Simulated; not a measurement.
# Monolayer In2Te5: surface electronic structure, part 4 of 4

How far below the vacuum do the levels of monolayer In2Te5 lie, and where along the normal do they sit? Spin–orbit coupling is left out of the bands unless a step names it.

DFT, LDA, plane-wave PAW, default files, scalar-relativistic.

So far, gap on the k-mesh (eV): step 3 (relaxation) 1.14; step 4 (layer-resolved bands, DOS and potential) 1.14; step 5 (before relaxation) 1.09.

## (6) Constant-energy maps

Analysers record intensity over the zone at fixed energy, so the same weights are taken on a square grid of wave vectors.

input.yaml reads:

```yaml
crystal:
  lattice:
    - [4.348000367, 0.0, 0.0]
    - [2.17092822, 8.497128363, 0.0]
    - [0.0, 0.0, 19.0919423699]
  atoms:
    - { symbol: Te, position: [0.1650825431, 0.6925652599, 0.6031184588] }
    - { symbol: Te, position: [0.4125681268, 0.1991795382, 0.590109398] }
    - { symbol: In, position: [0.0134327974, 0.9972172411, 0.5592370011] }
    - { symbol: Te, position: [0.7062242973, 0.611981343, 0.5009264552] }
    - { symbol: In, position: [0.3987080197, 0.2268122488, 0.4427072345] }
    - { symbol: Te, position: [0.9995019001, 0.0248836203, 0.4118581438] }
    - { symbol: Te, position: [0.2454654586, 0.5314330737, 0.3988051007] }
kpoints:
  mp_grid: { grid: [6, 4, 1] }
scf:
  occupations: { method: fermi_dirac, width: 0.02 }
  n_extra_bands: 16
hamiltonian:
  xc: lda
  pseudopotentials: { kind: paw }
output:
  forces: true
  write_potential: true
  volumetric_format: []
  eigenstates:
    kpoints:
      - [0.3598947, 0.4294666, 0.0]
      - [0.4132368, 0.4561, 0.0]
      - [0.4665789, 0.4827333, 0.0]
      - [-0.480079, -0.4906333, 0.0]
      - [-0.4267369, -0.4639999, 0.0]
      - [-0.3733948, -0.4373666, 0.0]
      # [... 305 more points ...]
      - [-0.0533421, -0.0266334, 0.0]
      - [0.0, 0.0, 0.0]
    e_range: [-3.0, 1.5]
    unfold:
      supercell_matrix: [[1, 0, 0], [0, 1, 0], [0, 0, 1]]
      layers:
        axis: 3
        edges: [0.189292, 0.432633, 0.463686, 0.538238, 0.565842, 0.812631]
```

The run is started by

```sh
> dft run input.yaml --threads 4 --pin off --max-ram 12288MiB --backend cpu --events-out ev --progress --plain --runs-dir out
```

Numbers of over 12 decimals in the logs are rounded to 6 here.

Output:

```text
[...]
Crystal: 7 atoms, lattice volume = 705.362 Å³
Basis set: ecut = 420 eV, 13773 PW (Γ)
Bands: 69, of which v1, the nominal top of the filled ones, is band 53 counted from 1 (52 counted from 0)
Symmetry: 1 space group operations
[...]
k-points: 14 of 24 (time reversal used)
[...]
SCF iter   1: F=—  HF=-45050.974961 eV  |F-HF|=—  |Δ(HF+E_count)|=         —  Δρ=3.29e-3  dr2=5.49e-2  ethr=1.77e-3  ⟨swp⟩=8.7  Hψ=4600  notcnv=0  defer=48
[...]
SCF iter   8: F=-45050.961755 eV  HF=-45050.961755 eV  |F-HF|=1.41e-8  |Δ(HF+E_count)|=   1.39e-7  Δρ=3.18e-6  dr2=9.74e-8  ethr=9.43e-11  ⟨swp⟩=19.8  Hψ=8474  notcnv=0
SCF 1 converged in 8 iterations: F = -45050.961755 eV  dr2 = 9.74e-8
[...]
SCF converged after 8 iterations
Free energy (F): -45050.961755 eV
[...]
Internal energy: -45050.961755 eV  (E = F + TS)
E sigma→0 (E₀):  -45050.961755 eV
Fermi energy:    -0.406450 eV
[...]
--- Forces (eV/Å), atoms counted from 1 ---
  atom   1  Te     0.00190193    -0.00916610     0.08193987
  atom   2  Te    -0.00057689    -0.01739537     0.09026873
  atom   3  In    -0.00012649     0.01739054     0.04648374
  atom   4  Te    -0.00379675     0.00173624     0.00454940
  atom   5  In    -0.00009503    -0.01753877    -0.04322087
  atom   6  Te    -0.00119470     0.01603885    -0.09366546
  atom   7  Te     0.00388690     0.00893926    -0.08635521
  max |Σ_I F_I| component: 4.64e-6 eV/Å
--- Band table (eV; the first three rows and the last of 14) ---
  k-point 0: bands = [... 49 lower, -1.8375, -1.7137, -1.5871, -1.3284, 0.1675, 0.3670, 0.3718, 1.1279, ... 12 higher]
  k-point 1: bands = [... 49 lower, -1.9306, -1.8474, -1.5163, -1.2105, 0.2003, 0.3243, 0.8798, 1.1223, ... 12 higher]
  k-point 2: bands = [... 49 lower, -2.0073, -1.8359, -1.4692, -0.9735, 0.2520, 0.2677, 1.1185, 1.2770, ... 12 higher]
  k-point 13: bands = [... 49 lower, -2.5937, -2.0654, -1.8166, -1.6930, 0.5545, 1.0393, 1.3753, 1.8961, ... 12 higher]
```

It took 9.6 min on 4 threads of Arm Neoverse V1, shared host; peak memory 7.2 GiB.

This step gave:

```yaml
free_energy: -45050.9618 eV
fermi_energy: -0.4065 eV
gap_on_the_k_mesh: 1.141 eV
ionisation_potential_upper_face: 5.198 eV
upper_vacuum_level_less_the_lowest_empty_level_kohn_sham_affinity: 4.057 eV
ionisation_potential_lower_face: 5.198 eV
```

A(k, E = -0.30 eV), top over kx and ky. Zero: valence-band maximum; centre [0, 0, 0]; axes [1, 0, 0], [0, 1, 0].

Ten even steps from '_' (0.12 eV⁻¹) to '@' (1.81 eV⁻¹):
```
____________..**--%%--::--::--%%--**..____________
____________..##++@@++======++@@++##..____________
____________..**##@@**++==++**@@##**..____________
____________..**##@@++++==++++@@##**..____________
____________..##==@@==========@@==##..____________
____________..**--%%--::::::--%%--**..____________
____________..##--%%..........%%--##..____________
____________..##--%%..__..__..%%--##..____________
____________..##--%%..__..__..%%--##..____________
____________..**--%%::..::..::%%--**..____________
____________..##==%%==========%%==##..____________
____________..****@@++======++@@****..____________
____________..**##@@**++==++**@@##**..____________
____________..****@@++======++@@****..____________
____________..##==%%==========%%==##..____________
____________..**--%%::..::..::%%--**..____________
____________..##--%%..__..__..%%--##..____________
____________..##--%%..__..__..%%--##..____________
____________..##--%%..........%%--##..____________
____________..**--%%--::::::--%%--**..____________
____________..##==@@==========@@==##..____________
____________..**##@@++++==++++@@##**..____________
____________..**##@@**++==++**@@##**..____________
____________..##++@@++======++@@++##..____________
____________..**--%%--::--::--%%--**..____________
```
Columns: kx (Å⁻¹) from -0.925 to 0.925; rows upwards: ky (Å⁻¹) from -0.925 to 0.925.

A(k, E = -0.80 eV), top over kx and ky. Zero: valence-band maximum; centre [0, 0, 0]; axes [1, 0, 0], [0, 1, 0].

Ten even steps from '0' (0.52 eV⁻¹) to '9' (2.50 eV⁻¹):
```
4777853100353530013587774
4766963000357530003696674
4844883111447441113884484
4844883101447441013884484
4766963000356530003596674
4776852100353530012586774
6965852100442440012585696
7944752100442440012574497
7954852100442440012584597
5876852200442440022586785
4777853100355530013586774
4855973100347430013795584
4844894211447441124984484
4855973100347430013795584
4776853100355530013587774
5876852200442440022586785
7954852100442440012584597
7944752100442440012574497
6965852100442440012585696
4776852100353530012586774
4766953000356530003696674
4844883101447441013884484
4844883111447441113884484
4766963000357530003696674
4777853100353530013587774
```
Columns: kx (Å⁻¹) from -0.925 to 0.925; rows upwards: ky (Å⁻¹) from -0.925 to 0.925.

Levels are drawn here with a half width of 0.1 eV, so heights of A(k,E) don't compare between steps with other widths.

In the map at -0.30 eV the intensity peaks 0.80 Å⁻¹ from the map's centre (the map runs past the first zone), and 38 % of the points pass 30 % of that peak; the grid step of 0.08 Å⁻¹ is coarse against sharp contours.

## (7) Summary of results

| Quantity | Value |
| --- | --- |
| ionisation potential | 5.20 eV |
| electron affinity (Kohn–Sham) | 4.06 eV |

In words: The valence top of monolayer In2Te5 lies 5.20 eV below the vacuum and the lowest empty level 4.06 eV. The gap on the path is indirect, from (0,½) to a point between Γ and (0,½). At 21.2 eV the valence spectrum has its highest listed peaks within 10.8 eV at 0.4 eV (Te 5p), 0.9 eV (Te 5p), 1.7 eV (Te 5p), 2.4 eV (Te 5p) and 2.9 eV (Te 5p). At 1486.7 eV the valence spectrum has its highest listed peaks within 13 eV at 0.4 eV (Te 5p), 0.9 eV (Te 5p), 1.7 eV (Te 5p), 2.4 eV (Te 5p) and 10.5 eV (Te 5s), and the deeper In 4d line at 14.4 eV is higher still (without the spin–orbit splitting that a measurement shows). The shell named is the one with most of the intensity, cross sections included, not always the one with most states there. In the main run, from 1486.7 eV towards hard X-rays the Te 5s share grows by 19 points, as its cross section falls more slowly with photon energy than those of the shells it gains on. With the starting positions, the ionisation potential stays within 0.02 eV. The structure comes from a computed Materials Project entry, not from a measurement. The in-plane lattice is the parent's, not this functional's own, and band edges are sensitive to such strain. Semilocal functionals put filled localised shells such as In 4d too near the top of the filled states. Spin–orbit coupling is left out, which matters for the heavy atoms here. The affinity uses the Kohn–Sham gap, which is too small, so the true affinity is lower and the true ionisation potential usually higher.

[Logs are printed without paths, hosts, clocks, repeated set-up lines and the standing remarks that a program may print on its own settings, such as how far it seeks lower states.]

[Hosts, paths, dates, database ids (printed as entryN), source tags and the programs' standing remarks are cut or masked in the printed files.]

[Maps of the electrostatic potential energy from the program leave out the sawtooth potential of an applied field or a dipole correction, so their vacuum need not be flat; work functions include it.]
